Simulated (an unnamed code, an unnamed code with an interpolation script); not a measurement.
Planning a run of the unnamed code on GaS (P6_3/mmc). The input:

```yaml
crystal:
  lattice:
    - [3.585, 0.0, 0.0]
    - [-1.7925, 3.1047010726, 0.0]
    - [0.0, 0.0, 15.5]
  atoms:
    - { symbol: Ga, position: [0.3333333333, 0.6666666667, 0.17] }
    - { symbol: Ga, position: [0.6666666667, 0.3333333333, 0.67] }
    - { symbol: Ga, position: [0.3333333333, 0.6666666667, 0.33] }
    - { symbol: Ga, position: [0.6666666667, 0.3333333333, 0.83] }
    - { symbol: S, position: [0.3333333333, 0.6666666667, 0.6] }
    - { symbol: S, position: [0.6666666667, 0.3333333333, 0.1] }
    - { symbol: S, position: [0.3333333333, 0.6666666667, 0.9] }
    - { symbol: S, position: [0.6666666667, 0.3333333333, 0.4] }
kpoints:
  mp_grid: { grid: [6, 6, 2] }
hamiltonian:
  xc: lda
  pseudopotentials: { kind: paw, paw: { folder: soft_1 }, xc_functional: pbe }
scf:
  occupations: { method: fixed }
gw:
  n_empty_bands: 719
  ecut_chi: 150.0
  qp_bands: [v14, c8]
  screening: { model: contour_deformation }
```

```sh
dft run input.yaml --threads 3 --pin off --max-ram 92160MiB --backend cuda --events-out ev --progress --plain --runs-dir out --devices 1 --max-vram 13GiB
```

**Question.** Estimate wall time and host memory on 1 × NVIDIA H100 80GB HBM3 (shared by 6 runs) with 3 threads of AMD EPYC 7R13 (Zen 3), shared host.

It took 4.3 min; on shared hardware allow 2.2 min to 8.7 min. Peak host memory was 2.4 GiB. The sizes that set the cost: 3333 plane waves a state, 14 irreducible k points, 757 bands summed, 739 plane waves in the screening and 9 SCF cycles.

The screening grows as filled bands × empty bands × pairs of k points, times the square of the screening basis for the matrix.

[Paths, hosts, dates, memory and timing lines, banners, echoed tables and standing remarks are left out of the program output.]

[Logs are printed without paths, hosts, clocks, repeated set-up lines and the standing remarks that a program may print on its own settings, such as how far it seeks lower states.]

[Runs of the session that timed out or met a known fault of the program may be left out.]

[Hosts, paths, dates, database ids (printed as entryN), source tags and the programs' standing remarks are cut or masked in the printed files.]
